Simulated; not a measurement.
**Magnetic state of EuSi3Rh from several starts**

Wanted: the moments of EuSi3Rh and the energy of each order that was tried.

Method: PBEsol with U = 7.8 eV on Eu f; plane-wave spin-polarised DFT, collinear, default PAW files, self-consistent single point.

Report form: the programs' logs are mostly left out.

In doubt: couplings from runs with rigid moments are approximate, which bears on exchange couplings and what follows from them.

## 1. Set-up

Symmetry: I4mm, No. 107, tetragonal system. Conventional cell: a = 4.211 Å, b = 4.211 Å, c = 9.885 Å, α = 90.00°, β = 90.00°, γ = 90.00°. Nearest to Eu lie 12 Si at 3.10 to 3.33 Å and 5 Rh at 3.34 to 3.44 Å. Nearest to Si lie 1 Rh at 2.38 Å and 4 Si at 2.58 Å and 4 Eu at 3.10 Å. Si has 2 Rh at 2.36 Å and 6 Si at 2.58 to 2.98 Å and 4 Eu at 3.17 to 3.33 Å nearest. Nearest to Rh lie 5 Si at 2.36 to 2.38 Å and 5 Eu at 3.34 to 3.44 Å. Farther neighbours are not listed.

## 2. Start 1: ferro +

A self-consistent run from these starting moments shows which magnetic state they lead to.

All moments start parallel, the simplest order.

Contents of input.yaml:

```yaml
crystal:
  lattice:
    - [-2.10541279, 2.10541279, 4.94247854]
    - [2.10541279, -2.10541279, 4.94247854]
    - [2.10541279, 2.10541279, -4.94247854]
  atoms:
    - { symbol: Eu, position: [0.00259522, 0.00259522, 0.0], spin: 7.0 }
    - { symbol: Si, position: [0.41406473, 0.41406473, 0.0] }
    - { symbol: Si, position: [0.26334815, 0.76334815, 0.5] }
    - { symbol: Si, position: [0.76334815, 0.26334815, 0.5] }
    - { symbol: Rh, position: [0.65464475, 0.65464475, 0.0] }
magnetization:
  spin_polarized: true
kpoints:
  mp_grid: { grid: [12, 12, 12] }
hamiltonian:
  xc: pbesol
  hubbard:
    sites: [{ species: Eu, l: f, u_eff: 7.8 }]
    projectors: ortho-atomic
scf:
  occupations: { method: fermi_dirac, width: 0.05 }
  lower_state_search: "off"
checkpoint:
  write: ground.run
  compress: false
  write_wavefunctions: false
  write_every: 100000
```

Run with:

```
$ dft run input.yaml --threads 4 --pin off --max-ram 8192MiB --backend cpu --events-out ev --progress --plain --runs-dir out
```

The job ended after 65 s (4 threads of Arm Neoverse V1, shared host; peak memory 1 GiB).

Site moment by atom:

```tsv
atom	site moment (μB)
Eu1	6.87
Si2	-0.01
Si3	-0.01
Si4	-0.01
Rh5	-0.02
```

The run ends ferromagnetic, with moments up to 6.87 μB.

## 3. Start 2: antiferro q=(0,0,1/2) +−

Wavevectors q are in fractions of the reciprocal vectors of the first cell as typed.

Now an order with opposed moments, at the same cutoff and smearing.

The cell is doubled to 10 atoms to hold this order.

input.yaml, the sections that differ from step 2:

```yaml
crystal:
  lattice:
    - [-2.10541279, 2.10541279, 4.94247854]
    - [2.10541279, -2.10541279, 4.94247854]
    - [4.21082558, 4.21082558, -9.88495708]
  atoms:
    - { symbol: Eu, position: [0.00259522, 0.00259522, 0.0], spin: 7.0 }
    - { symbol: Eu, position: [0.00259522, 0.00259522, 0.5], spin: -7.0 }
    - { symbol: Si, position: [0.41406473, 0.41406473, 0.0] }
    - { symbol: Si, position: [0.41406473, 0.41406473, 0.5] }
    - { symbol: Si, position: [0.26334815, 0.76334815, 0.25] }
    - { symbol: Si, position: [0.26334815, 0.76334815, 0.75] }
    - { symbol: Si, position: [0.76334815, 0.26334815, 0.25] }
    - { symbol: Si, position: [0.76334815, 0.26334815, 0.75] }
    - { symbol: Rh, position: [0.65464475, 0.65464475, 0.0] }
    - { symbol: Rh, position: [0.65464475, 0.65464475, 0.5] }
kpoints:
  mp_grid: { grid: [12, 12, 6] }
# magnetization, hamiltonian, scf, checkpoint: as in step 2
```

The job ended after 84 s (4 threads; peak memory 2.6 GiB; 5.6 min of CPU time).

Site moment by atom:

```tsv
atom	site moment (μB)
Eu1	6.87
Eu2	-6.87
Si3	0.00
Si4	0.00
Si5	0.00
Si6	0.00
Si7	0.00
Si8	0.00
Rh9	-0.01
Rh10	0.01
```

The run ends antiferromagnetic, with moments up to 6.87 μB, 0.235 meV an atom below the first run in free energy.

## 4. Run 3 (antiferro q=(1/2,1/2,1/2) +−)

This order needs a doubled cell of 10 atoms.

This run holds the same structure in another cell (a 5.770 → 11.540 Å, b 5.770 → 9.885 Å, c 11.540 → 4.211 Å, α 137.2 → 90.0°, β 137.2 → 68.6°, γ 62.1 → 31.1°).

input.yaml, the sections that differ from step 3:

```yaml
crystal:
  lattice:
    - [-4.21082558, 4.21082558, 9.88495708]
    - [0.0, 0.0, 9.88495708]
    - [0.0, 4.21082558, 0.0]
  atoms:
    - { symbol: Eu, position: [0.0, 0.00259522, 0.0], spin: 7.0 }
    - { symbol: Eu, position: [0.5, 0.00259522, 0.0], spin: -7.0 }
    - { symbol: Si, position: [0.0, 0.41406473, 0.0] }
    - { symbol: Si, position: [0.5, 0.41406473, 0.0] }
    - { symbol: Si, position: [0.5, 0.76334815, 0.5] }
    - { symbol: Si, position: [0.0, 0.76334815, 0.5] }
    - { symbol: Si, position: [0.0, 0.26334815, 0.5] }
    - { symbol: Si, position: [0.5, 0.26334815, 0.5] }
    - { symbol: Rh, position: [0.0, 0.65464475, 0.0] }
    - { symbol: Rh, position: [0.5, 0.65464475, 0.0] }
kpoints:
  mp_grid: { grid: [6, 12, 12] }
# magnetization, hamiltonian, scf, checkpoint: as in step 3
```

Elapsed: 67 s, on 4 threads; peak memory 1.8 GiB; 4.4 min of CPU time.

Site moment by atom:

```tsv
atom	site moment (μB)
Eu1	6.87
Eu2	-6.87
Si3	0.01
Si4	-0.01
Si5	0.01
Si6	-0.01
Si7	0.01
Si8	-0.01
Rh9	0.00
Rh10	0.00
```

The run ends antiferromagnetic, with moments up to 6.87 μB, 0.712 meV an atom below the first run in free energy.

## 5. Order 4, typed as antiferro q=(0,1/2,0) +−

The cell is doubled to 10 atoms to hold this order.

This run holds the same structure in another cell (a 11.540 → 5.770 Å, b 9.885 → 11.540 Å, c 4.211 → 5.770 Å, α 90.0 → 137.2°, β 68.6 → 137.2°, γ 31.1 → 62.1°).

input.yaml, the sections that differ from step 4:

```yaml
crystal:
  lattice:
    - [-2.10541279, 2.10541279, 4.94247854]
    - [4.21082558, -4.21082558, 9.88495708]
    - [2.10541279, 2.10541279, -4.94247854]
  atoms:
    - { symbol: Eu, position: [0.00259522, 0.00129761, 0.0], spin: 7.0 }
    - { symbol: Eu, position: [0.00259522, 0.50129761, 0.0], spin: -7.0 }
    - { symbol: Si, position: [0.41406473, 0.207032365, 0.0] }
    - { symbol: Si, position: [0.41406473, 0.707032365, 0.0] }
    - { symbol: Si, position: [0.26334815, 0.381674075, 0.5] }
    - { symbol: Si, position: [0.26334815, 0.881674075, 0.5] }
    - { symbol: Si, position: [0.76334815, 0.131674075, 0.5] }
    - { symbol: Si, position: [0.76334815, 0.631674075, 0.5] }
    - { symbol: Rh, position: [0.65464475, 0.327322375, 0.0] }
    - { symbol: Rh, position: [0.65464475, 0.827322375, 0.0] }
kpoints:
  mp_grid: { grid: [12, 6, 12] }
# magnetization, hamiltonian, scf, checkpoint: as in step 4
```

Run time: 2.5 min. Hardware: 4 threads; peak memory 3.8 GiB; 9.9 min of CPU time.

The run ends antiferromagnetic, with moments up to 6.87 μB, 0.0846 meV an atom below the first run in free energy.

## 6. Energies of the orders

Lowest of the starts tried; no proof of the ground state. Ranking, by row:

```tsv
typed order	final state	order kept	energy over the lowest (meV an atom)	energy (meV a magnetic atom)	largest moment (μB)	net moment (μB a cell)	atoms
antiferro q=(1/2,1/2,1/2) +-	antiferromagnetic	yes	0	0	6.871	0	10
antiferro q=(0,0,1/2) +-	antiferromagnetic	yes	0.477	2.386	6.875	0	10
antiferro q=(0,1/2,0) +-	antiferromagnetic	yes	0.628	3.138	6.871	0	10
ferro +	ferromagnetic	yes	0.712	3.561	6.866	6.96	5
```

## 7. Check by the couplings

Couplings from a run on the lowest state (rigid moments), the nearest shells, then any above a tenth of the largest J:

```tsv
pair	distance (Å)	mean J (meV)	range within the shell (meV)
Eu–Eu	4.21	0.117	0
Eu–Eu	5.77	-0.0498	0
Eu–Eu	5.96	0.0429	0
Eu–Eu	8.29	-0.0698	0
Eu–Eu	8.42	0.0154	0
Eu–Eu	9.42	-0.0146	0
Eu–Eu	9.88	0.103	0
Eu–Eu	10.21	-0.0200	0
Eu–Eu	10.74	0.0175	0
```

With E = −Σ J e·e over ordered pairs, summed pair by pair out to 11.82 Å, the orders cost (meV a magnetic atom):

```tsv
typed order	self-consistent	from the couplings
antiferro q=(1/2,1/2,1/2) +-	0.0	0.0
antiferro q=(0,0,1/2) +-	2.4	2.6
antiferro q=(0,1/2,0) +-	3.1	2.9
ferro +	3.6	3.3
```

## 8. Outcome

```
lowest state found                : antiferromagnetic (typed antiferro q=(1/2,1/2,1/2) +−)
largest site moment in that state : 6.87 μB
net moment a cell in that state   : 0 μB
next state                        : antiferromagnetic, 2.39 meV a magnetic atom higher
```

What this shows: Of the runs that finished, the antiferromagnetic state from the start «antiferro q=(1/2,1/2,1/2) +−» lies lowest, with moments up to 6.87 μB, 2.4 meV a magnetic atom below the next, another antiferromagnetic state. The moments on Eu change by no more than 1 % between the orders, so they keep their size. The couplings rank the orders as the self-consistent runs do; the largest miss is 0.258 meV, on an order at 2.39 meV.

What this leaves open: Only free energies at a smearing of 0.05 eV are compared; with states at the Fermi level the differences shift at zero width. Only 4 distinct end states were reached, which is no proof of the ground state: further patterns and wavevectors are not in the ranking. The cell is a computed entry of a database, at its computed volume; whether it is the phase that this substance takes at low temperature was not checked, so the results belong to this structure alone. The program's own search for lower states was off in the run that this rests on. The 4f shell is half filled, so it carries no orbital moment to first order.

[Logs and program files are shortened in this print: banners, set-up blocks, solver, clock and traceback lines can be left out without a mark of their own.]

[Logs are printed without paths, hosts, clocks, repeated set-up lines and the standing remarks that a program may print on its own settings, such as how far it seeks lower states.]

[Hosts, paths, dates, database ids (printed as entryN), source tags and the programs' standing remarks are cut or masked in the printed files.]

[Where a cell is said to come from a database of computed structures, the database is the Materials Project.]
